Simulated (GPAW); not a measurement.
## BN (F-43m): refractive index against wavelength

The refractive index of BN (F-43m) below the direct gap (8.80 eV on the mesh) is read from one computed spectrum, n = √(Re ε).

It takes space group F-43m (No. 216, cubic). The conventional cell has a = 3.615 Å, b = 3.615 Å, c = 3.615 Å, α = 90.00°, β = 90.00°, γ = 90.00°. Around N on site c lie 4 B at 1.57 Å. B on site a is surrounded by 4 N at 1.57 Å.

Method: GPAW 26.7.0, PBE, RPA, k-mesh 17×17×17, local fields up to 50 eV, Lorentzian half width 0.12 eV.

Launch of the response step: `OMP_NUM_THREADS=1 python df.py`. The run took 17 s, its band step included, on 1 thread of Arm Neoverse V2, with other jobs on the host.

| wavelength (nm) | photon energy E (eV) | n |
| --- | --- | --- |
| 532 | 2.331 | 2.1549 |
| 450 | 2.755 | 2.1672 |
| 405 | 3.061 | 2.1777 |
| 365 | 3.397 | 2.1907 |
| 308 | 4.025 | 2.2202 |
| 266 | 4.661 | 2.2578 |
| 248 | 4.999 | ? |

In the single-oscillator model n² − 1 = E₀E_d/(E₀² − E²), so 1/(n² − 1) = E₀/E_d − E²/(E₀E_d) is linear in E².

Working, on the rows shown:

| x = E² (eV²) | y = 1/(n² − 1) |
| --- | --- |
| 5.43137 | 0.274454 |
| 7.59115 | 0.270507 |
| 9.37179 | 0.26721 |
| 11.5384 | 0.263216 |
| 16.2043 | 0.254499 |
| 21.7255 | 0.244042 |

Means: x̄ = 11.977, ȳ = 0.26232. Σ(x − x̄)(y − ȳ) = -0.3397, Σ(x − x̄)² = 182. Slope = -0.3397 / 182 = -0.001867; intercept = ȳ − slope · x̄ = 0.28468. Turned back into n, the line misses the rows shown by at most 0.0003.

**Question.** Predict the last column of the withheld row from the fit.

**Answer.** At x = 24.994 the line gives y = 0.23802, that is 2.2806. The run gave 2.2817, so the extrapolation is off by 0.0011, 0.8 % of the range in the table.

Refitted with all rows, the slope is -0.001876 and the intercept 0.28477. These give E₀ = √(intercept/−slope) = 12.32 eV and E_d = E₀/intercept = 43.3 eV; E₀ is 1.4 times the direct gap. The electronic limit at long wavelengths, without lattice vibrations, is n = √(1 + 1/intercept) = 2.124. Excitons are left out; PBE gaps are as a rule too small. The values come from a sum over the points of one k-mesh and carry its error, which grows as the direct gap shrinks. The local-field cutoff holds few shells of reciprocal vectors for this small cell, so ε∞ can read a few per cent high.
